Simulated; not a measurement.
## Charge state +2 of C_i (6-fold void) in C (Fd-3m)

Wanted: the geometry of C_i (6-fold void) at charge +2 in C (Fd-3m), and the states that it brings. We take a cell of 128 host atoms with 1 C put in.

Main program and level: unnamed code; plane-wave PAW DFT, PBEsol; relaxation and single points of a defect supercell at fixed charge in a uniform background.

## (1) The starting structure

The cell holds 129 atoms: 129 C. Cell: a = 10.052 Å, b = 10.052 Å, c = 10.052 Å, α = 60.0°, β = 60.0°, γ = 60.0°. It derives from C (space group Fd-3m). Nearest the centre at fractional (0.531, 0.156, 0.656): C129 at 0.00 Å, C72 at 1.47 Å, C71 at 1.47 Å, C77 at 1.47 Å, C79 at 1.47 Å, C78 at 1.47 Å, C70 at 1.47 Å, C46 at 2.31 Å. The cell carries charge +2.

The host's dielectric constants go in as inputs: 5.87 for the electrons alone, 5.87 with the ions, from a response run on this crystal (DFPT, PBEsol) at that run's own cell.

The cell's shortest repeat is 10.1 Å.

## (2) Relaxation, PBEsol

Each atom starts 0.05 Å or so off its site in a random direction: a symmetric start keeps its symmetry, and would miss off-centre moves and Jahn–Teller distortions. Forces are taken at one point at (¼, ¼, ¼). The cell holds 2 electrons fewer than the neutral one, with a uniform background that keeps it neutral on the whole.

qp2.relax/input.yaml reads:

```yaml
crystal:
  lattice:
    - [0.0, 1.77688093, 1.77688093]
    - [1.77688093, 0.0, 1.77688093]
    - [1.77688093, 1.77688093, 0.0]
  atoms:
    - { symbol: C, position: [0.0, 0.0, 0.0] }
    - { symbol: C, position: [0.25, 0.25, 0.25] }
  supercell: [4, 4, 4]
  defects:
    - { interstitial: { symbol: C, position: [0.53125, 0.15625, 0.65625] } }
total_charge: 2
basis:
  ecutwfc: 420
  xc_grid: 2
hamiltonian:
  xc: pbesol
  pseudopotentials: { kind: paw, paw: { folder: soft_1 }, xc_functional: pbe }
kpoints:
  mp_grid: { grid: [1, 1, 1], shift: [0.25, 0.25, 0.25] }
scf:
  occupations: { method: fixed }
  max_iter: 60
output:
  forces: true
  charged_corrections: { epsilon: 5.87, static_epsilon: 5.87 }
relax:
  f_tol: 0.02
  max_steps: 80
  random_displacement: { amplitude: 0.05, seed: 7008 }
checkpoint:
  write: "../qp2.relax.run"
  compress: false
  write_wavefunctions: true
  write_every: 100000
```

Command:

```sh
$ dft run input.yaml --threads 4 --pin off --max-ram 15073MiB --backend cpu --events-out ev --progress --plain --runs-dir out
```

Numbers of over 12 decimals in the logs are rounded to 6 here.

The program printed:

```text
[... repeated set-up lines and file paths are left out, and long positions are rounded to six places ...]
Engine: dft, aarch64-unknown-linux-gnu
Pseudopotentials: kind: paw
Pseudopotential: C, paw, valence charge 4, recommended cutoff 420 eV (normal), soft_1/C.paw
Functional definition: PBEsol
  exchange = pbesol_x
  correlation = pbesol_c
Crystal: 129 atoms, lattice volume = 718.100 Å³
Basis set: ecut = 420 eV, 14163 PW (Γ), exchange–correlation on 144×144×144 points (8 copies of the dense FFT grid, shifted against one another)
Bands: 386, of which v1, the nominal top of the filled ones, is band 257 counted from 1 (256 counted from 0)
Symmetry: 1 space group operations
k-points: 1
Non-local potential: C, projectors of the file, l = 0: 2, l = 1: 2, l = 2: 1
PAW form: soft (Blöchl's): semilocal exchange-correlation on the pseudo side does not see the compensation charge
PAW frozen core: C, regenerated for the run's functional, and the local potential with it (the file was generated under x = pbe(κ = 0.804, μ = 0.219515), c = pbe(β = 0.066725))
PAW one-centre angular grid: C, 110 points (default); XC on 64 Gauss nodes
Initial density: superposition of atomic densities (chi_scale 0.1, normalization cell)
Initial wavefunctions: pseudopotential atomic-orbital guess
Functional: x = pbesol(κ = 0.804, μ = 0.123457), c = pbesol(β = 0.046)
SCF iter   1: F=—  HF=-31860.408097 eV  |F-HF|=—  |Δ(HF+E_count)|=         —  Δρ=1.41e-1  dr2=1.03e2  ethr=3.10e-3  ⟨swp⟩=5.0  Hψ=1306  notcnv=0  defer=127
preconditioner: auto → Resta (q_TF=auto, 2.580 Å⁻¹)  ε∞=4.3  [insulator: Δε(μ)=3.066 eV  Ē_g=17.242 eV  n_scr=180 (ndim 8)  ℏωp=31.4 eV  f_vac=0.000  ε∞_Penn≈4.3]
SCF iter   2: F=—  HF=-31832.373828 eV  |F-HF|=—  |Δ(HF+E_count)|=    2.80e1  Δρ=7.66e-2  dr2=3.07e1  ethr=3.10e-3  ⟨swp⟩=2.0  Hψ=653  notcnv=0  defer=126
SCF iter   3: F=—  HF=-31820.536565 eV  |F-HF|=—  |Δ(HF+E_count)|=    1.18e1  Δρ=6.60e-3  dr2=1.54e-1  ethr=3.10e-3  ⟨swp⟩=2.0  Hψ=522  notcnv=0  defer=126
SCF iter   4: F=—  HF=-31820.635961 eV  |F-HF|=—  |Δ(HF+E_count)|=   9.94e-2  Δρ=1.97e-3  dr2=1.75e-2  ethr=3.01e-5  ⟨swp⟩=3.0  Hψ=653  notcnv=0  defer=127
SCF iter   5: F=—  HF=-31820.642753 eV  |F-HF|=—  |Δ(HF+E_count)|=   6.79e-3  Δρ=3.46e-4  dr2=6.27e-4  ethr=3.40e-6  ⟨swp⟩=2.0  Hψ=512  notcnv=0  defer=127
SCF iter   6: F=—  HF=-31820.642197 eV  |F-HF|=—  |Δ(HF+E_count)|=   5.56e-4  Δρ=7.73e-5  dr2=2.27e-5  ethr=1.22e-7  ⟨swp⟩=2.0  Hψ=517  notcnv=0  defer=125
SCF iter   7: F=-31820.642210 eV  HF=-31820.642210 eV  |F-HF|=4.17e-7  |Δ(HF+E_count)|=   1.32e-5  Δρ=1.64e-5  dr2=1.28e-6  ethr=1.95e-9  ⟨swp⟩=4.0  Hψ=1027  notcnv=0
SCF 1 converged in 7 iterations: F = -31820.642210 eV  dr2 = 1.28e-6
  greatest PAW one-centre occupation: 0.700 electrons in one spin orbital (limit 2), on the C atom at site 128 (counted from 0), in its partial waves of l = 1
relax step   1: F+E_penalty+E_count = -31820.64220957 eV  Δ(F+E_penalty+E_count) = +0.000e0 eV  max|allowed force component| = 8.223e0 eV/Å  Δτ_max = 0.0000 Å  (7 SCF iters, dr2 threshold 1.00e-5 eV, accepted)
[... the SCF cycles and remarks between the steps are left out from here to the last step ...]
relax step   2: F+E_penalty+E_count = -31828.48985402 eV  Δ(F+E_penalty+E_count) = -7.848e0 eV  max|allowed force component| = 4.312e0 eV/Å  Δτ_max = 0.0856 Å  (5 SCF iters, dr2 threshold 1.00e-4 eV, accepted)
relax step   3: F+E_penalty+E_count = -31830.35886408 eV  Δ(F+E_penalty+E_count) = -1.869e0 eV  max|allowed force component| = 6.765e-1 eV/Å  Δτ_max = 0.0846 Å  (5 SCF iters, dr2 threshold 1.00e-4 eV, accepted)
relax step   4: F+E_penalty+E_count = -31830.38960633 eV  Δ(F+E_penalty+E_count) = -3.074e-2 eV  max|allowed force component| = 9.826e-2 eV/Å  Δτ_max = 0.0132 Å  (4 SCF iters, dr2 threshold 2.86e-5 eV, accepted)
relax step   5: F+E_penalty+E_count = -31830.38027910 eV  Δ(F+E_penalty+E_count) = +9.327e-3 eV  max|allowed force component| = 4.832e-1 eV/Å  Δτ_max = 0.0408 Å  (5 SCF iters, dr2 threshold 6.03e-7 eV, rejected (line search))
relax step   6: F+E_penalty+E_count = -31830.39334669 eV  Δ(F+E_penalty+E_count) = -3.740e-3 eV  max|allowed force component| = 1.778e-1 eV/Å  Δτ_max = 0.0187 Å  (6 SCF iters, accepted)
relax step   7: F+E_penalty+E_count = -31830.39525808 eV  Δ(F+E_penalty+E_count) = -1.911e-3 eV  max|allowed force component| = 2.824e-1 eV/Å  Δτ_max = 0.0136 Å  (4 SCF iters, dr2 threshold 1.97e-6 eV, accepted)
relax step   8: F+E_penalty+E_count = -31830.39805163 eV  Δ(F+E_penalty+E_count) = -2.794e-3 eV  max|allowed force component| = 3.660e-1 eV/Å  Δτ_max = 0.0129 Å  (4 SCF iters, dr2 threshold 7.98e-5 eV, accepted)
relax step   9: F+E_penalty+E_count = -31830.40317733 eV  Δ(F+E_penalty+E_count) = -5.126e-3 eV  max|allowed force component| = 4.973e-1 eV/Å  Δτ_max = 0.0182 Å  (4 SCF iters, dr2 threshold 1.00e-4 eV, accepted)
relax step  10: F+E_penalty+E_count = -31830.41421347 eV  Δ(F+E_penalty+E_count) = -1.104e-2 eV  max|allowed force component| = 7.247e-1 eV/Å  Δτ_max = 0.0274 Å  (4 SCF iters, dr2 threshold 1.00e-4 eV, accepted)
relax step  11: F+E_penalty+E_count = -31830.44412451 eV  Δ(F+E_penalty+E_count) = -2.991e-2 eV  max|allowed force component| = 1.193e0 eV/Å  Δτ_max = 0.0465 Å  (4 SCF iters, dr2 threshold 1.00e-4 eV, accepted)
relax step  12: F+E_penalty+E_count = -31830.54567467 eV  Δ(F+E_penalty+E_count) = -1.016e-1 eV  max|allowed force component| = 2.316e0 eV/Å  Δτ_max = 0.0888 Å  (5 SCF iters, dr2 threshold 1.00e-4 eV, accepted)
relax step  13: F+E_penalty+E_count = -31830.80693336 eV  Δ(F+E_penalty+E_count) = -2.613e-1 eV  max|allowed force component| = 4.363e0 eV/Å  Δτ_max = 0.1746 Å  (5 SCF iters, dr2 threshold 1.00e-4 eV, accepted)
relax step  14: F+E_penalty+E_count = -31831.31902335 eV  Δ(F+E_penalty+E_count) = -5.121e-1 eV  max|allowed force component| = 3.406e0 eV/Å  Δτ_max = 0.1926 Å  (5 SCF iters, dr2 threshold 1.00e-4 eV, accepted)
relax step  15: F+E_penalty+E_count = -31832.18881996 eV  Δ(F+E_penalty+E_count) = -8.698e-1 eV  max|allowed force component| = 6.886e0 eV/Å  Δτ_max = 0.2000 Å  (6 SCF iters, dr2 threshold 1.00e-4 eV, accepted)
relax step  16: F+E_penalty+E_count = -31833.07441045 eV  Δ(F+E_penalty+E_count) = -8.856e-1 eV  max|allowed force component| = 1.357e0 eV/Å  Δτ_max = 0.2000 Å  (6 SCF iters, dr2 threshold 1.00e-4 eV, accepted)
relax step  17: F+E_penalty+E_count = -31833.32060680 eV  Δ(F+E_penalty+E_count) = -2.462e-1 eV  max|allowed force component| = 5.595e-1 eV/Å  Δτ_max = 0.0846 Å  (6 SCF iters, dr2 threshold 1.00e-4 eV, accepted)
relax step  18: F+E_penalty+E_count = -31833.35283476 eV  Δ(F+E_penalty+E_count) = -3.223e-2 eV  max|allowed force component| = 2.948e-1 eV/Å  Δτ_max = 0.0243 Å  (5 SCF iters, dr2 threshold 1.96e-5 eV, accepted)
relax step  19: F+E_penalty+E_count = -31833.35363636 eV  Δ(F+E_penalty+E_count) = -8.016e-4 eV  max|allowed force component| = 2.904e-1 eV/Å  Δτ_max = 0.0231 Å  (5 SCF iters, dr2 threshold 1.48e-5 eV, accepted)
relax step  20: F+E_penalty+E_count = -31833.36178071 eV  Δ(F+E_penalty+E_count) = -8.144e-3 eV  max|allowed force component| = 4.902e-2 eV/Å  Δτ_max = 0.0112 Å  (4 SCF iters, dr2 threshold 2.34e-5 eV, accepted)
relax step  21: F+E_penalty+E_count = -31833.36124288 eV  Δ(F+E_penalty+E_count) = +5.378e-4 eV  max|allowed force component| = 1.158e-1 eV/Å  Δτ_max = 0.0054 Å  (6 SCF iters, rejected (line search))
relax step  22: F+E_penalty+E_count = -31833.36190764 eV  Δ(F+E_penalty+E_count) = -1.269e-4 eV  max|allowed force component| = 2.064e-2 eV/Å  Δτ_max = 0.0016 Å  (5 SCF iters, accepted)
SCF iter   1: F=—  HF=-31833.362642 eV  |F-HF|=—  |Δ(HF+E_count)|=         —  Δρ=7.79e-5  dr2=2.98e-5  ethr=4.54e-8  ⟨swp⟩=4.0  Hψ=729  notcnv=0  defer=122
SCF iter   2: F=—  HF=-31833.361933 eV  |F-HF|=—  |Δ(HF+E_count)|=   7.09e-4  Δρ=3.51e-5  dr2=4.14e-6  ethr=5.79e-9  ⟨swp⟩=3.0  Hψ=681  notcnv=0  defer=120
SCF iter   3: F=—  HF=-31833.361932 eV  |F-HF|=—  |Δ(HF+E_count)|=   1.24e-6  Δρ=7.19e-6  dr2=1.73e-7  ethr=8.06e-10  ⟨swp⟩=2.0  Hψ=523  notcnv=0  defer=120
SCF iter   4: F=-31833.361931 eV  HF=-31833.361931 eV  |F-HF|=3.08e-8  |Δ(HF+E_count)|=   3.81e-8  Δρ=1.81e-6  dr2=3.75e-8  ethr=1.95e-11  ⟨swp⟩=4.0  Hψ=1040  notcnv=0
SCF 23 converged in 4 iterations: F = -31833.361931 eV  dr2 = 3.75e-8
relax step  23: F+E_penalty+E_count = -31833.36193146 eV  Δ(F+E_penalty+E_count) = -2.382e-5 eV  max|allowed force component| = 1.117e-2 eV/Å  Δτ_max = 0.0008 Å  (4 SCF iters, accepted)
NSCF: frozen V_eff on 1 k-points
the band table was solved once a step of the walk had ended and its energy, with any forces and stress, was formed, with the checks that follow a solve (1880 applications of the Hamiltonian). They found nothing against the state; [...]
SCF converged after 4 iterations
Free energy (F): -31833.361931 eV
Harris-Foulkes:  -31833.361931 eV  (|F-HF|=3.08e-8)
Internal energy: -31833.361931 eV  (E = F + TS)
E sigma→0 (E₀):  -31833.361931 eV
Fermi energy:    13.446630 eV
--- Per-component energies (eV) ---
  E_band       = 2322.318470
  E_kinetic    = 11608.526001
  E_local      = -7038.654539  (includes V_loc(G=0)·N_el)
  E_nonlocal   = 2965.706812
  E_hartree    = 1680.574215
  E_xc         = -6106.629040
  E_vxc        = -7564.448114  (∫ρ·V_xc dr)
  E_paw        = -12396.168556  (= ΣΔE_a)
  E_vpaw       = -1009.962497  (= ΣTr[D̂ρ^β])
  E_aug_tail   = 0.002612  (compensation charges beyond the density's cutoff)
  E_ewald      = -22549.441400
  E_core_change = 2.721963  (= ΣΔE_core)
  E_smearing   = -0.000000  (= −TS)
  E_closure    = -0.000000  (closes the sum)
  E_deformation_potential = 43.957295  (in the stress; not in F)
  Σ components = -31833.361931   (vs F -31833.361931, Δ=0.00e0)
--- Forces (eV/Å), atoms counted from 1 ---
  atom   1  C     -0.00018243     0.00022521    -0.00010119
  atom   2  C     -0.00015631     0.00003524    -0.00017159
  [... 37 atoms left out ...]
  atom  40  C      0.00021876     0.00002435    -0.00042561
  [... 5 atoms left out ...]
  atom  46  C     -0.00130475     0.00209155    -0.00027747
  atom  47  C     -0.00018978     0.00141832     0.00020394
  [... 22 atoms left out ...]
  atom  70  C     -0.00385851    -0.00711654     0.00529334
  atom  71  C      0.00290862    -0.00148255     0.00178045
  atom  72  C      0.00050062     0.00118444     0.00027409
  [... 4 atoms left out ...]
  atom  77  C     -0.00638238     0.00837082     0.00204844
  atom  78  C     -0.00110170    -0.00313197    -0.00144475
  atom  79  C      0.00090437     0.00213610     0.00022680
  [... 49 atoms left out ...]
  atom 129  C      0.01116667    -0.00066862    -0.00483978
  max |Σ_I F_I| component: 6.09e-5 eV/Å
--- Charged-cell corrections in eV (Makov–Payne, q = +2.000 e, ε = 5.870) ---
  F (periodic)     = -31833.361931  (uncorrected; the corrections below are reported, never added to it)
  E_corr1          = +1.582420  (monopole, q²α_M/2εL)
  F Makov-Payne    = -31831.779512  (F + E_corr1; no measured alignment; for a localised charge, not one spread in a band: unchecked)
  no potential alignment in this run, which stands beside a crystal: run the host's input off dft write-host-input, and read the two finished runs by dft place-levels (neither reads a slab, a wire or a sheet, whose cell leaves a vacuum)
--- Band table (eV) ---
  k-point 0: bands = ["-8.4980", "-7.4950", "-6.9554", "-6.7200", [... 378 left out ...] "24.5049", "24.5793", "24.5808", "24.6139"]
--- Relaxed structure (23 steps of the walk, 21 accepted, 0 SCFs on fresh bases) ---
  F+E_penalty+E_count = -31833.36193146 eV   max|allowed force component| = 1.117e-2 eV/Å
  atoms:
    - { symbol: C, position: [0.000669, -0.000833, 0.000753] }
    - { symbol: C, position: [0.062925, 0.062005, 0.063010] }
    [... 37 atoms left out ...]
    - { symbol: C, position: [0.315013, 0.060663, 0.812121] }
    [... 5 atoms left out ...]
    - { symbol: C, position: [0.293386, 0.324799, 0.557610] }
    - { symbol: C, position: [0.252773, 0.249115, 0.748228] }
    [... 22 atoms left out ...]
    - { symbol: C, position: [0.576359, 0.040394, 0.576465] }
    - { symbol: C, position: [0.502738, -0.010437, 0.761704] }
    - { symbol: C, position: [0.565136, 0.057196, 0.819489] }
    [... 4 atoms left out ...]
    - { symbol: C, position: [0.455081, 0.294639, 0.455227] }
    - { symbol: C, position: [0.575210, 0.306234, 0.575258] }
    - { symbol: C, position: [0.502268, 0.244878, 0.761406] }
    [... 49 atoms left out ...]
    - { symbol: C, position: [0.546208, 0.202180, 0.546162] }
```

Run time: 4.6 min. Hardware: 4 threads of Arm Neoverse V1, shared host; peak memory 1.9 GiB.

Step by step (22 of 23):

| step | energy less that of the first step (eV) | largest force component (eV/Å) |
| --- | --- | --- |
| 1 | 0.0000 | 8.2234 |
| 2 | -7.8476 | 4.3118 |
| 3 | -9.7167 | 0.6765 |
| 4 | -9.7474 | 0.0983 |
| 5 | -9.7381 | 0.4832 |
| 6 | -9.7511 | 0.1778 |
| 7 | -9.7530 | 0.2824 |
| 8 | -9.7558 | 0.3660 |
| 9 | -9.7610 | 0.4973 |
| 10 | -9.7720 | 0.7247 |
| 11 | -9.8019 | 1.1929 |
| 13 | -10.1647 | 4.3634 |
| 14 | -10.6768 | 3.4064 |
| 15 | -11.5466 | 6.8855 |
| 16 | -12.4322 | 1.3571 |
| 17 | -12.6784 | 0.5595 |
| 18 | -12.7106 | 0.2948 |
| 19 | -12.7114 | 0.2904 |
| 20 | -12.7196 | 0.0490 |
| 21 | -12.7190 | 0.1158 |
| 22 | -12.7197 | 0.0206 |
| 23 | -12.7197 | 0.0112 |

Relaxation steps 5, 21 were tried and not accepted.

The atoms that moved most (Å, from the sites as typed, ahead of the random displacement, the mean shift of all atoms taken out):

| atom | dx | dy | dz | length |
| --- | --- | --- | --- | --- |
| C129 | -0.450 | -0.677 | 0.433 | 0.921 |
| C77 | 0.005 | -0.638 | -0.002 | 0.638 |
| C70 | -0.052 | 0.197 | -0.059 | 0.212 |
| C78 | 0.052 | 0.180 | 0.046 | 0.193 |
| C46 | 0.059 | -0.171 | -0.048 | 0.187 |
| C76 | -0.041 | -0.171 | 0.052 | 0.184 |
| C71 | 0.015 | 0.102 | -0.055 | 0.117 |
| C101 | -0.048 | 0.102 | 0.008 | 0.113 |

The largest force component ends at 0.0112 eV/Å, within the tolerance of 0.02 eV/Å. The energy fell by 12.72 eV, counted from the randomly displaced start.

Neighbours of C129 at the end:

| atom | distance (Å) |
| --- | --- |
| C77 | 1.294 |
| C70 | 1.390 |
| C78 | 1.400 |
| C76 | 2.169 |
| C46 | 2.170 |
| C101 | 2.192 |
| C71 | 2.193 |
| C109 | 2.200 |
| C79 | 2.201 |

Among the bonds that opened: C77–C78 1.54 to 2.16 Å; C77–C70 1.54 to 2.18 Å.

(Part 1 of 2 ends here.)

[Logs are printed without paths, hosts, clocks, repeated set-up lines and the standing remarks that a program may print on its own settings, such as how far it seeks lower states.]

[Hosts, paths, dates, database ids (printed as entryN), source tags and the programs' standing remarks are cut or masked in the printed files.]

[A defect's name tells the site on which it was built; relaxed atoms can leave that site.]

[For some hosts the program warned that the k-mesh of the response run may be too coarse for force constants and the static dielectric constant; such warnings are not shown here.]
